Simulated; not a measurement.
# Where H_i (10-fold void) puts its levels in the gap of C (Fd-3m)

Wanted: the transition levels of a hydrogen interstitial in C (Fd-3m), from a cell of 128 host atoms with 1 H put in.

Program: an electronic-structure code. Level of theory: place-levels on PBEsol runs: charge-transition levels and formation energies with image-charge correction and potential alignment at the atomic sites; PAW set soft_1. Results are calculated unless marked as measured.

The experiments to compare with:

“Fermi level pinning by defects can explain the large reported carbon 1s binding energy variations in diamond” (2019, arxiv:1902.02958) quotes from earlier work for C, diamond (bulk crystal): band gap (band gap, experimental literature value) 5.5 eV [literature value quoted in passing in the introduction; temperature not stated].

### 1. Set-up

The cell holds 129 atoms: 128 C and 1 H. Cell: a = 10.052 Å, b = 10.052 Å, c = 10.052 Å, α = 60.0°, β = 60.0°, γ = 60.0°. It derives from C (space group Fd-3m). Nearest the centre at fractional (0.188, 0.688, 0.688): H129 at 0.00 Å, C61 at 1.54 Å, C55 at 1.54 Å, C31 at 1.54 Å, C63 at 1.54 Å, C54 at 1.78 Å, C56 at 1.78 Å, C62 at 1.78 Å.

The host's dielectric constants go in as inputs: 5.87 for the electrons alone, 5.87 with the ions, computed on the host (DFPT, PBEsol).

The cell's shortest repeat is 10.1 Å.

### 2. Charge states

Levels follow from differences of total energies between charge states, each relaxed by itself.

Random displacements of about 0.05 Å break the site symmetry at the start, so that the relaxation can reach a distorted minimum if there is one. Forces are taken at one point at (¼, ¼, ¼). The cell holds 1 electron more than the neutral one, with a uniform background that keeps it neutral on the whole.

The sampling was tested on the host first: at the k-points planned (1x1x1 shifted 0.25 0.25 0.25) its energy lies 0.034 eV an atom from the dense-mesh value, so the final energies take a denser sampling.

One of the inputs; charge, spin and start change from state to state.

Input file qm1.relax/input.yaml:

```yaml
crystal:
  lattice:
    - [0.0, 7.10752372, 7.10752372]
    - [7.10752372, 0.0, 7.10752372]
    - [7.10752372, 7.10752372, 0.0]
  atoms:
    - { symbol: C, position: [0.0, 0.0, 0.0] }
    - { symbol: C, position: [0.0625, 0.0625, 0.0625] }
[... 14 atom lines left out ...]
    - { symbol: C, position: [0.0, 0.5, 0.0] }
[... 5 atom lines left out ...]
    - { symbol: C, position: [0.0, 0.5, 0.75] }
    - { symbol: C, position: [0.0625, 0.5625, 0.8125] }
[... 4 atom lines left out ...]
    - { symbol: C, position: [0.0, 0.75, 0.5] }
    - { symbol: C, position: [0.0625, 0.8125, 0.5625] }
    - { symbol: C, position: [0.0, 0.75, 0.75] }
    - { symbol: C, position: [0.0625, 0.8125, 0.8125] }
[... 4 atom lines left out ...]
    - { symbol: C, position: [0.25, 0.0, 0.5] }
[... 11 atom lines left out ...]
    - { symbol: C, position: [0.25, 0.5, 0.0] }
[... 3 atom lines left out ...]
    - { symbol: C, position: [0.25, 0.5, 0.5] }
    - { symbol: C, position: [0.3125, 0.5625, 0.5625] }
    - { symbol: C, position: [0.25, 0.5, 0.75] }
    - { symbol: C, position: [0.3125, 0.5625, 0.8125] }
[... 4 atom lines left out ...]
    - { symbol: C, position: [0.25, 0.75, 0.5] }
    - { symbol: C, position: [0.3125, 0.8125, 0.5625] }
    - { symbol: C, position: [0.25, 0.75, 0.75] }
[... 21 atom lines left out ...]
    - { symbol: C, position: [0.5, 0.5, 0.5] }
[... 1 atom line left out ...]
    - { symbol: C, position: [0.5, 0.5, 0.75] }
[... 5 atom lines left out ...]
    - { symbol: C, position: [0.5, 0.75, 0.5] }
[... 35 atom lines left out ...]
    - { symbol: H, position: [0.1875, 0.6875, 0.6875] }
  host:
    repeats: [4, 4, 4]
    atoms:
      - { symbol: C, position: [0.0, 0.0, 0.0] }
      - { symbol: C, position: [0.25, 0.25, 0.25] }
total_charge: -1
basis:
  ecutwfc: 420
  xc_grid: 2
hamiltonian:
  xc: pbesol
  pseudopotentials: { kind: paw, paw: { folder: soft_1 }, xc_functional: pbe }
kpoints:
  mp_grid: { grid: [1, 1, 1], shift: [0.25, 0.25, 0.25] }
scf:
  occupations: { method: fixed }
  max_iter: 100
output:
  forces: true
  charged_corrections:
    epsilon: 5.87
    static_epsilon: 5.87
    defect_position: [0.1875, 0.6875, 0.6875]
relax:
  f_tol: 0.02
  max_steps: 80
  random_displacement: { amplitude: 0.05, seed: 17 }
checkpoint:
  write: "../qm1.relax.run"
  compress: false
  write_wavefunctions: true
  write_every: 100000
```

Started as:

```sh
$ dft run input.yaml --threads 4 --pin off --max-ram 7536MiB --backend cpu --events-out ev --progress --plain --runs-dir out
```

The relaxed structure is kept and the sampling changed to a 2×2×2 shifted mesh.

The run of this state that the levels use, under PBEsol:

Input file qm1.point/input.yaml:

```yaml
crystal:
  checkpoint: "../qm1.relax.run"
  host: checkpoint
total_charge: -1
basis:
  ecutwfc: 420
  xc_grid: 2
hamiltonian:
  xc: pbesol
  pseudopotentials: { kind: paw, paw: { folder: soft_1 }, xc_functional: pbe }
kpoints:
  mp_grid: { grid: [2, 2, 2], shift: [0.5, 0.5, 0.5] }
scf:
  occupations: { method: fermi_dirac, width: 0.01 }
  max_iter: 100
output:
  forces: true
  eigenvalues: true
  charged_corrections:
    epsilon: 5.87
    static_epsilon: 5.87
    defect_position: [0.1875, 0.6875, 0.6875]
  eigenstates: { localisation: true }
  populations: true
  band_densities: [{ bands: [v1, v1] }, { bands: [c1, c1] }]
  write_density: true
  write_potential: true
  volumetric_format: npy
checkpoint:
  read: "../qm1.relax.run"
  write: "../qm1.point.run"
  compress: false
  write_wavefunctions: false
  write_every: 100000
```

Relaxations under PBEsol at one point at (¼, ¼, ¼); times on 4 threads of Arm Neoverse V1, shared host:

| charge | moment (μB) | occupations | outcome | steps | largest displacement against the far atoms (Å) | time |
| --- | --- | --- | --- | --- | --- | --- |
| −1 | 0 | fixed | converged | 9 | 0.04 | 1.9 min |
| 0 | 1 | fixed | converged | 7 | 0.03 | 3.3 min |
| +1 | 0 | fixed | converged | 13 | 1.01 | 2.8 min |

Single points under PBEsol at a 2×2×2 shifted mesh; times on 4 threads of Arm Neoverse V1, shared host:

| charge | moment (μB) | occupations | outcome | time |
| --- | --- | --- | --- | --- |
| −1 | 0 | fermi-dirac | converged | 2.1 min |
| 0 | 1 | fermi-dirac | converged | 3.8 min |
| +1 | 0 | fermi-dirac | converged | 2.2 min |

Distances (Å) from H129 to the nearest atoms after relaxation with PBEsol:

| charge | moment (μB) | 1. | 2. | 3. | 4. | 5. | 6. |
| --- | --- | --- | --- | --- | --- | --- | --- |
| −1 | 0 | C 1.49 | C 1.50 | C 1.50 | C 1.55 | C 1.79 | C 1.79 |
| 0 | 1 | C 1.54 | C 1.54 | C 1.54 | C 1.55 | C 1.80 | C 1.80 |
| +1 | 0 | C 1.17 | C 1.19 | C 1.60 | C 1.69 | C 1.98 | C 1.99 |

### 3. place-levels, PBEsol

A charged cell interacts with its images and the background, and its potential has another zero than the host's. place-levels removes the first by a point-charge model, screened by the static dielectric constant since the ions have relaxed around the charge, and the second by comparing potentials at atoms far from the defect.

The host is a run of the defect-free crystal in the same cutoffs, grids and k-points, so that basis and sampling errors cancel in part in the differences. The host is run in a cell of 2 atoms on a matching mesh. Its band edges are searched through the zone by a band path, so the gap is smaller than, or equal to, that on the mesh. Chemical potentials are energies per atom of H (H2 molecule), run with the same functional and cutoff.

Input file levels.point.yaml:

```yaml
host:
  run: host.point.run
states: [qm1.point.run, q0_M1.point.run, qp1.point.run]
geometry_from:
  qm1.point.run: qm1.relax.run
  q0_M1.point.run: q0_M1.relax.run
  qp1.point.run: qp1.relax.run
  host.point.run: host.relax.run
chemical_potentials:
  H:
    energy: -15.609228
    dataset: "<sha256 of the dataset>"
epsilon: 5.87
static_epsilon: 5.87
vertical:
  - { from: qm1.point.run, to: qm1.point_neutral.run }
  - { from: qp1.point.run, to: qp1.point_neutral.run }
```

Started as:

```sh
$ dft place-levels levels.point.yaml -- --threads 4 --pin off --max-ram 7536MiB
```

Numbers of over 12 decimals in the logs are rounded to 6 here.

Output:

```text
[... repeated set-up lines and file paths are left out, and long positions are rounded to six places ...]
(+1/0) 2.076 eV above the valence edge, 1.944 eV under the conduction edge
(0/-1) 3.553 eV above the valence edge, 0.467 eV under the conduction edge
formation energy of charge +1: +3.871 eV with the Fermi level at the valence edge
formation energy of charge 0: +5.947 eV with the Fermi level at the valence edge
formation energy of charge -1: +9.500 eV with the Fermi level at the valence edge
vertical -1 to 0: no energy, since no alignment is typed
  the change from vertical[0].from (qm1.point.run) to vertical[0].to (qm1.point_neutral.run): by its potential at epsilon 5.87 it stands at 0.210 0.712 0.711, with an rms radius of about 2.4 Å (1.4 1.4 1.4 Å across the planes of the cell's vectors); [...]
vertical +1 to 0: no energy, since no alignment is typed
  the change from vertical[1].from (qp1.point.run) to vertical[1].to (qp1.point_neutral.run): by its potential at epsilon 5.87 it stands at 0.039 0.652 0.782, with an rms radius of about 2.2 Å (0.9 1.7 0.9 Å across the planes of the cell's vectors); [...]
  edges by pbesol, gap 4.020 eV; the host is sampled to repeats of 20.10 Å
  the defect's cells are sampled to repeats of 20.10 Å, like sampling
  charge +1: -31598.8740 eV with its correction of +0.416 eV, at epsilon 5.87, aligned at sites: -0.0021 eV, mean over 46 atomic sites at or beyond 5.03 Å from the defect at [0.1875, 0.6875, 0.6875], with +0.000001 for the charge's moments and without [...]
  charge 0: +0.000 eV for its dipole among its images, +0.000 omitted
  charge -1: -31566.1774 eV with its correction of +0.314 eV, at epsilon 5.87, aligned at sites: +0.0816 eV, mean over 46 atomic sites at or beyond 5.03 Å from the defect at [0.1875, 0.6875, 0.6875], with +0.000000 for the charge's moments and without [...]
  of states[2] (qp1.point.run): it parts from the run at its places by a charge that spreads by about 1.7 Å along one vector (1.4 Å or more is wide), by its potential at epsilon 5.87, taken for that of held ions (one typed too small widens it), where the cell [...]
  of vertical[1].from (qp1.point.run): it parts from the run at its places by a charge that spreads by about 1.7 Å along one vector (1.4 Å or more is wide), by its potential at epsilon 5.87, taken for that of held ions (one typed too small widens it), where [...]
```

It took 0.53 s on 4 threads of Arm Neoverse V1, shared host.

Under PBEsol the gap is 4.02 eV, (+1/0) 2.08, (0/−1) 3.55 eV.

Levels between the charges placed, in eV above the valence top:

|  | gap (eV) | (+1/0) | (0/−1) |
| --- | --- | --- | --- |
| PBEsol | 4.02 | 2.08 | 3.55 |

Corrections by state:

| charge | moment (μB) | image terms and alignment (eV) | band filling (eV) | ε used | over the lowest of its charge, as the program ranks them, band filling apart (eV) |
| --- | --- | --- | --- | --- | --- |
| +1 | 0.0 | 0.416 | - | 5.87 | 0.000 |
| 0 | 1.0 | 0.000 | - | - | 0.000 |
| −1 | 0.0 | 0.314 | - | 5.87 | 0.000 |

The charged structures listed were also run neutral, and place-levels reads from each pair, by the potential or the spins, how wide the charge is by which they differ; that can be the carrier of either run.

| charge | rms radius (Å) | spread where it is widest against the cell (Å) | wide from (Å) | reading |
| --- | --- | --- | --- | --- |
| +1 | 2.2 | 1.72 | 1.42 | wide |
| −1 | 2.4 | 1.40 | 1.42 | narrow |

The neutral runs of these pairs need not share the spin of the lowest neutral state, and very wide values only mean spread over the cell.

From the program's caveats on the states, each cut to its opening words:

- charge +1: it parts from the run at its places by a charge that spreads by about 1.7 Å along one vector (1.4 Å or more is wide), by its potential at epsilon 5.87, taken [...]

Chemical potentials of the elements' reference phases, run alike. Formation energies (elemental references), with the Fermi level at the valence top and at the conduction bottom (gap 4.02 eV):

| charge | at valence top (eV) | at conduction bottom (eV) | correction included (eV) |
| --- | --- | --- | --- |
| +1 | 3.87 | 7.89 | 0.42 |
| 0 | 5.95 | 5.95 | 0.00 |
| −1 | 9.50 | 5.48 | 0.31 |

```tsv
Fermi level (eV)	lowest formation energy (eV)
0.00	3.87
0.37	4.24
0.73	4.60
1.10	4.97
1.46	5.33
1.83	5.70
2.19	5.95
2.56	5.95
2.92	5.95
3.29	5.95
3.65	5.85
4.02	5.48
```

### 4. The same at the relaxations' own k-points

The relaxations' own energies give the levels at their sampling, for comparison.

Input file levels.relax_mesh.yaml:

```yaml
host:
  run: host.relax.run
states: [qm1.relax.run, q0_M1.relax.run, qp1.relax.run]
chemical_potentials:
  H:
    energy: -15.609228
    dataset: "<sha256 of the dataset>"
```

Started as:

```sh
$ dft place-levels levels.relax_mesh.yaml -- --threads 4 --pin off --max-ram 7536MiB
```

Output:

```text
(+1/0) 1.918 eV above the valence edge, 2.092 eV under the conduction edge
(0/-1) 3.299 eV above the valence edge, 0.712 eV under the conduction edge
formation energy of charge +1: +3.926 eV with the Fermi level at the valence edge
formation energy of charge 0: +5.844 eV with the Fermi level at the valence edge
formation energy of charge -1: +9.143 eV with the Fermi level at the valence edge
  edges by pbesol, gap 4.011 eV; the host is sampled to repeats of 10.05 Å
[... the lines on each state left out ...]
```

Elapsed: 0.18 s, on 4 threads.

Levels between neighbouring charges, in eV above the valence top:

|  | gap (eV) | (+1/0) | (0/−1) |
| --- | --- | --- | --- |
| one point at (¼, ¼, ¼) | 4.01 | 1.92 | 3.30 |
| a 2×2×2 shifted mesh | 4.02 | 2.08 | 3.55 |

Going from one point at (¼, ¼, ¼) to a 2×2×2 shifted mesh moves the levels that carry no band-filling term by up to 0.25 eV and formation energies against the elements by up to 0.36 eV.

### 5. Placing the levels, r2SCAN

r2SCAN on the same structure is run to see how far the result rests on the functional, though not on the errors that semilocal functionals share.

Input file qm1.r2scan/input.yaml:

```yaml
crystal:
  checkpoint: "../qm1.relax.run"
  host: checkpoint
total_charge: -1
basis:
  ecutwfc: 500
  xc_grid: 2
hamiltonian:
  xc: r2scan
  pseudopotentials: { kind: paw, paw: { folder: soft_1 } }
kpoints:
  mp_grid: { grid: [2, 2, 2], shift: [0.5, 0.5, 0.5] }
scf:
  occupations: { method: fermi_dirac, width: 0.01 }
  max_iter: 100
output:
  forces: true
  eigenvalues: true
  charged_corrections:
    epsilon: 5.87
    static_epsilon: 5.87
    defect_position: [0.1875, 0.6875, 0.6875]
checkpoint:
  write: "../qm1.r2scan.run"
  compress: false
  write_wavefunctions: false
  write_every: 100000
```

Wall time 2 min (4 threads); peak memory 5.2 GiB; 7.7 min of CPU time.

Input file levels.r2scan.yaml:

```yaml
host:
  run: host.r2scan.run
  levels_from: { run: edges.r2scan.run }
states: [qm1.r2scan.run, q0_M1.r2scan.run, qp1.r2scan.run]
geometry_from:
  qm1.r2scan.run: qm1.relax.run
  q0_M1.r2scan.run: q0_M1.relax.run
  qp1.r2scan.run: qp1.relax.run
  host.r2scan.run: host.relax.run
chemical_potentials:
  H:
    energy: -15.945394
    dataset: "<sha256 of the dataset>"
```

Started as:

```sh
$ dft place-levels levels.r2scan.yaml -- --threads 4 --pin off --max-ram 7536MiB
```

Output:

```text
(+1/0) 2.299 eV above the valence edge, 2.058 eV under the conduction edge
(0/-1) 3.877 eV above the valence edge, 0.480 eV under the conduction edge
formation energy of charge +1: +4.162 eV with the Fermi level at the valence edge
formation energy of charge 0: +6.461 eV with the Fermi level at the valence edge
formation energy of charge -1: +10.339 eV with the Fermi level at the valence edge
  edges by r2scan of host.levels_from (edges.r2scan.run), its mesh sampled to repeats of 32.67 Å (the valence edge +0.227 eV and the conduction edge -0.320 eV from those of the host's own run), gap 4.357 eV; the host is sampled to repeats of 20.10 Å
[... the lines on each state left out ...]
```

Elapsed: 0.42 s, on 4 threads.

Under r2SCAN the gap is 4.36 eV, (+1/0) 2.30, (0/−1) 3.88 eV.

### 6. Side by side

Levels between neighbouring charges, in eV above each run's own valence top:

|  | gap (eV) | (+1/0) | (0/−1) | CPU time a state at this stage (restarts are quicker than cold starts) |
| --- | --- | --- | --- | --- |
| PBEsol, 2×2×2 shifted mesh | 4.02 | 2.08 | 3.55 | 10 min |
| r2SCAN on PBEsol structures, 2×2×2 shifted mesh | 4.36 | 2.30 | 3.88 | 14 min |

### 7. Summary of results

| Property | Result |
| --- | --- |
| gap of the host | 4.02 eV (PBEsol) |
| level (plus 1/0) | 2.08 eV above the valence top |
| level (0/minus 1) | 3.55 eV above the valence top |
| lowest of the charges placed, just above the valence top (0.02 eV) | +1 |
| lowest of the charges placed, just below the conduction bottom (0.02 eV) | −1 |
| lowest formation energy at mid-gap of the charges run, elemental references | 5.88 eV |

In words: Of the charges placed (−1, 0 and +1), the lowest changes at 2.08 eV (+1/0) and 3.55 eV (0/−1) above the valence top, in a gap of 4.02 eV. Charges above +1 and below −1 were not placed, so these runs say nothing of levels that involve them. States placed: +1 at 0 μB; 0 at 1 μB; −1 at 0 μB. Other spin states or structures, where not listed, weren't placed. At charge +1 the atom put in ends up to 1.0 Å from its starting place, so the name tells the start alone and the levels can join different sites. H is taken at its element; compounds, which aren't counted here, bound the chemical potentials and would shift these formation energies. Going from one point at (¼, ¼, ¼) to a 2×2×2 shifted mesh moves the levels that carry no band-filling term by up to 0.25 eV and formation energies against the elements by up to 0.36 eV. What this leaves open: PBEsol makes the gap too small and tends to spread out bound carriers; force components of up to 0.25 eV/Å remain in a run at the final settings.

Calculation against experiment:

| quantity | measured | PBEsol | r2SCAN |
| --- | --- | --- | --- |
| band gap (least gap of the host) (eV) | 5.5 | 4.02 (-1.48 eV) | 4.36 (-1.14 eV) |

Measured values from arxiv:1902.02958 (2019).

How well it matches: For the band gap, of the levels listed nearest comes r2SCAN (-1.14 eV, a clear miss) and farthest PBEsol (-1.48 eV, a clear miss). Local and semilocal functionals usually give gaps below the measured ones. Zero-point and thermal motion shift the measured gap.

[Logs are printed without paths, hosts, clocks, repeated set-up lines and the standing remarks that a program may print on its own settings, such as how far it seeks lower states.]

[Hosts, paths, dates, database ids (printed as entryN), source tags and the programs' standing remarks are cut or masked in the printed files.]

[Where a table of states has a column of steps, it counts the stored structures, which are thinned; the runs took as many ionic steps or more.]

[A defect's name tells the site on which it was built; relaxed atoms can leave that site.]

[For some hosts the program warned that the k-mesh of the response run may be too coarse for force constants and the static dielectric constant; such warnings are not shown here.]
